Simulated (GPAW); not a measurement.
# How CaF2 (Fluorite) absorbs and reflects light

Wanted: where CaF2 (Fluorite) starts to absorb, how strongly, and its refractive index.

Main program and level: GPAW 26.7.0; DFT, PBE, plane-wave PAW (GPAW data sets), scalar-relativistic, RPA, optical limit.

Report form: the programs' logs are mostly left out.

**1. Starting point**

It takes space group Fm-3m (No. 225, cubic). Conventional cell: a = 5.462 Å, b = 5.462 Å, c = 5.462 Å, α = 90.00°, β = 90.00°, γ = 90.00°. Nearest to Ca lie 8 F at 2.37 Å. Nearest to F lie 4 Ca at 2.37 Å. Farther neighbours and most contacts between anions are not listed.

Structure file:

```
Ca F
1.0
     0.00000    2.73100    2.73100
     2.73100    0.00000    2.73100
     2.73100    2.73100    0.00000
Ca F
1 2
Direct
  0.00000 0.00000 0.00000
  0.75000 0.75000 0.75000
  0.25000 0.25000 0.25000
```

**2. Ground state**

The self-consistent density comes first; it also tells whether there is a gap, which decides the occupations and the need for a Drude term.

This step: DFT, PBE, plane-wave PAW (GPAW data sets), scalar-relativistic, ground state (GPAW 26.7.0).

Input file gs.py:

```python
from ase import Atoms
from ase.dft.bandgap import bandgap
from gpaw import GPAW, PW, FermiDirac

atoms = Atoms(['Ca', 'F', 'F'],
              cell=[[0.000000000000, 2.731000000000, 2.731000000000],
                    [2.731000000000, 0.000000000000, 2.731000000000],
                    [2.731000000000, 2.731000000000, 0.000000000000]],
              scaled_positions=[[0.000000000000, 0.000000000000, 0.000000000000],
                                [0.750000000000, 0.750000000000, 0.750000000000],
                                [0.250000000000, 0.250000000000, 0.250000000000]],
              pbc=[True, True, True])
atoms.calc = GPAW(mode=PW(500), xc='PBE', kpts={'size': (7, 7, 7), 'gamma': True},
                  occupations=FermiDirac(0.05), maxiter=150, txt='gs.txt')
print('energy (eV)', atoms.get_potential_energy())
print('Fermi level (eV)', atoms.calc.get_fermi_level())
print('valence electrons', atoms.calc.get_number_of_electrons())
print('gap (eV)', bandgap(atoms.calc, output=None)[0])
print('direct gap (eV)', bandgap(atoms.calc, direct=True, output=None)[0])
atoms.calc.write('gs.gpw')
```

On the command line:

```bash
> OMP_NUM_THREADS=1 python gs.py
```

It took 4.4 s on 1 thread of Arm Neoverse V2, shared host; peak memory 0.13 GiB.

Read-outs, printed or worked out from the files:

```
energy                 : -17.12 eV
Fermi energy           : 3.250 eV
gap on the k-mesh      : 7.309 eV
direct gap on the mesh : 7.526 eV
electrons              : 24
```

There is a gap, 7.31 eV on this mesh (points off the mesh can give less), so no carriers' term is needed.

**3. Bands for the response**

The response needs many more empty bands than the density does.

This step: DFT, PBE, plane-wave PAW (GPAW data sets), scalar-relativistic, bands at fixed density (GPAW 26.7.0).

Input file nscf.py:

```python
from ase.dft.bandgap import bandgap
from gpaw import GPAW, FermiDirac

calc = GPAW('gs.gpw').fixed_density(kpts={'size': (10, 10, 10), 'gamma': True}, nbands=40, convergence={'bands': 34},
                                    occupations=FermiDirac(0.001), txt='nscf.txt')
print('gap (eV)', bandgap(calc, output=None)[0])
print('direct gap (eV)', bandgap(calc, direct=True, output=None)[0])
print('top band over the Fermi level (eV)', min(calc.get_eigenvalues(kpt=k)[33] for k in range(len(calc.get_ibz_k_points()))) - calc.get_fermi_level())
calc.write('full.gpw', mode='all')
```

On the command line:

```bash
> OMP_NUM_THREADS=1 python nscf.py
```

It took 29 s on 1 thread; peak memory 0.18 GiB.

This step gave:

* gap on the k-mesh: 7.283 eV

**4. Dielectric function, RPA**

Local fields let the induced charge screen the field inside the cell, which as a rule lowers ε, most along directions where the density is uneven.

This step: DFT, PBE, plane-wave PAW (GPAW data sets), scalar-relativistic, RPA, optical limit (GPAW 26.7.0).

Input file df.py:

```python
from gpaw.response.df import DielectricFunction

df = DielectricFunction('full.gpw', frequencies={'type': 'nonlinear', 'domega0': 0.03, 'omega2': 8},
                        ecut=60,
                        eta=0.15,
                        nbands=34,
                        txt='df.txt')
for direction in ['x']:
    df.get_dielectric_function(xc='RPA', direction=direction, filename=f'df_{direction}.csv')
```

On the command line:

```bash
> OMP_NUM_THREADS=1 python df.py
```

The job ended after 5.6 s (1 thread; peak memory 0.26 GiB).

Numbers from this step:

```
electronic dielectric constant ε∞, mean over x, y and z (by symmetry where fewer were run) : 2.160
main peak of Im epsilon, first axis                                                        : 10.47 eV
centre of weight of the strongest loss peak in the window                                  : 13.19 eV
```

Some rows of df_x.csv (energy; Re and Im without local fields; Re and Im with them):

```text
0.000000, 2.283939, -0.000000, 2.160345, -0.000000
0.555532, 2.286323, 0.001292, 2.162549, 0.001194
1.143969, 2.294136, 0.002707, 2.169771, 0.002502
1.768324, 2.308696, 0.004320, 2.183236, 0.003996
2.431988, 2.331956, 0.006250, 2.204757, 0.005785
3.138794, 2.366929, 0.008692, 2.237145, 0.008053
3.893091, 2.418525, 0.012006, 2.284980, 0.011139
4.699832, 2.495381, 0.016928, 2.356351, 0.015734
5.564682, 2.614585, 0.025251, 2.467298, 0.023535
6.494155, 2.817644, 0.043106, 2.657009, 0.040386
7.495775, 3.267143, 0.156045, 3.081017, 0.150173
8.578281, 3.640755, 0.671036, 3.396062, 0.649015
9.751884, 4.744093, 3.311911, 4.496435, 2.900946
11.028587, 0.439098, 3.208205, 0.368109, 3.163060
12.422601, -0.276067, 1.597261, -0.279298, 1.606585
13.950874, 0.849368, 0.350612, 0.733143, 0.343381
15.633783, 1.425430, 0.636133, 1.248673, 0.593162
17.496047, 1.451624, 0.668461, 1.245621, 0.595925
19.567954, 1.555275, 0.656290, 1.312934, 0.557737
```

Values under the direct gap are tails of Lorentzian lines. Table of Im ε, E ∥ x by photon energy; read off at these points:

```
photon energy (eV)  Im ε, E ∥ x
               0.0            0
               1.0      0.00218
               2.0      0.00459
               3.0      0.00757
               4.0       0.0117
               5.0       0.0180
               6.0       0.0297
               7.0       0.0620
               8.0        0.379
               9.0        0.808
              10.0         3.65
              10.4         4.12
              11.0         3.26
              12.0         2.04
              13.0        0.736
              14.0        0.332
              15.0        0.494
              16.0        0.598
              17.0        0.583
              18.0        0.555
              19.0        0.558
              20.0        0.460
              21.0        0.588
```

The Re ε, E ∥ x by photon energy:

```
photon energy (eV)  Re ε, E ∥ x
                 0         2.16
                 1         2.17
                 2         2.19
                 3         2.23
                 4         2.29
                 5         2.39
                 6         2.54
                 7         2.82
                 8         3.20
                 9         3.84
                10         3.77
                11        0.388
                12        0.277
                13       0.0411
                14        0.764
                15         1.13
                16         1.14
                17         1.17
                18         1.11
                19         1.34
                20         1.33
                21         1.50
```

Table of refractive index n and extinction k by photon energy:

```
photon energy (eV)      n        k
                 0   1.47        0
                 1   1.47   7.4e-4
                 2   1.48  0.00155
                 3   1.49  0.00253
                 4   1.51  0.00385
                 5   1.55  0.00582
                 6   1.59  0.00930
                 7   1.68   0.0184
                 8   1.79    0.106
                 9   1.97    0.205
                10   2.12    0.860
                11   1.36     1.20
                12   1.08    0.945
                13  0.624    0.590
                14  0.893    0.186
                15   1.09    0.227
                16   1.10    0.271
                17   1.11    0.262
                18   1.08    0.256
                19   1.18    0.236
                20   1.17    0.196
                21   1.25    0.236
```

The loss function −Im 1/ε at q → 0, E ∥ x has structure finer than the step of the table below, so its rows give means over 1 eV, whole bins alone (the curve runs from 0 to 21.9 eV). Peaks (eV: height): 13.3: 1.54.

Values under the direct gap are tails of Lorentzian lines. Loss function −Im 1/ε at q → 0, E ∥ x against energy loss; means over each step:

energy loss (eV), loss function −Im 1/ε at q → 0, E ∥ x and a bar:
```
        1       0.00 
        2       0.00 
        3       0.00 
        4       0.00 
        5       0.00 
        6       0.00 
        7       0.01 
        8       0.04 #
        9       0.06 #
       10       0.13 ###
       11       0.30 #######
       12       0.49 ############
       13       1.22 ##############################
       14       0.53 #############
       15       0.31 ########
       16       0.34 ########
       17       0.33 ########
       18       0.33 ########
       19       0.27 #######
       20       0.25 ######
       21       0.23 ######
```

Values under the direct gap are tails of Lorentzian lines. The Im ε, E ∥ x by photon energy; read off at these points:

```
photon energy (eV)  without local fields  with local fields
               0.0                     0                  0
               0.5               0.00116            0.00107
               1.0               0.00235            0.00218
               1.5               0.00361            0.00334
               2.0               0.00496            0.00459
               2.5               0.00646            0.00598
               3.0               0.00817            0.00757
               3.5                0.0102            0.00942
               4.0                0.0126             0.0117
               4.5                0.0155             0.0144
               5.0                0.0193             0.0180
               5.5                0.0245             0.0228
               6.0                0.0318             0.0297
               6.5                0.0433             0.0406
               7.0                0.0657             0.0620
               7.5                 0.158              0.152
               8.0                 0.389              0.379
               8.5                 0.698              0.677
               9.0                 0.862              0.808
               9.5                  2.02               1.77
              10.0                  4.01               3.65
              10.5                  4.37               4.17
              11.0                  3.30               3.26
              11.5                  2.60               2.47
              12.0                  2.16               2.04
              12.5                  1.41               1.42
              13.0                 0.731              0.736
              13.5                 0.379              0.376
              14.0                 0.339              0.332
              14.5                 0.357              0.353
              15.0                 0.505              0.494
              15.5                 0.560              0.530
              16.0                 0.635              0.598
              16.5                 0.629              0.573
              17.0                 0.634              0.583
              17.5                 0.670              0.597
              18.0                 0.612              0.555
              18.5                 0.575              0.499
              19.0                 0.680              0.558
              19.5                 0.640              0.546
              20.0                 0.547              0.460
              20.5                 0.686              0.584
              21.0                 0.744              0.588
              21.5                 0.724              0.557
```

From ε follow the optical constants at some laser and lamp lines:

```
wavelength (nm)     n      k  R (%)     1/α
           1550  1.47  0.001    3.6  210 µm
            633  1.48  0.002    3.7   33 µm
            532  1.48  0.002    3.8   23 µm
            450  1.49  0.002    3.9   16 µm
            405  1.49  0.003    3.9   12 µm
            248  1.55  0.006    4.6  3.4 µm
            193  1.62  0.012    5.7  1.3 µm
```

Below the direct gap, k and the depth come from the tails of the Lorentzian lines, not from transitions.

**5. What came out**

```json
{"electronic dielectric constant ε∞, mean over x, y and z (by symmetry where fewer were run) (RPA)": "2.16", "main peak of Im epsilon, first axis": "10.5 eV", "centre of weight of the strongest loss peak in the window, first axis": "13.2 eV"}
```

In words: At this level (PBE, RPA) CaF2 has ε∞ = 2.16 and n = 1.47 at 1550 nm, and Im ε peaks at 10.5 eV. On the mesh the gap is 7.28 eV and the least direct gap 7.53 eV, so on this mesh the band edges lie at different points. Local fields change the static value along x from 2.28 to 2.16 (-5 %). Distinct maxima of Im ε, read by a parabola through the highest points, lie at 10.47 eV (4.2) and 17.72 eV (0.66). Excitons and phonon-assisted transitions are missing; PBE gaps are as a rule too small, which pulls the onset down and ε∞ up. The sum runs over mesh points, so small or evenly spaced maxima can still be ripples of the mesh. In this version of GPAW the matrix elements of the optical limit are incomplete, which can lower ε − 1 by up to a tenth where first-row anions or d states rule, and shift it by more in d metals.

[Machine, clock and banner lines and Python warnings are left out of the logs.]

[Logs are printed without paths, hosts, clocks, repeated set-up lines and the standing remarks that a program may print on its own settings, such as how far it seeks lower states.]

[Hosts, paths, dates, database ids (printed as entryN), source tags and the programs' standing remarks are cut or masked in the printed files.]
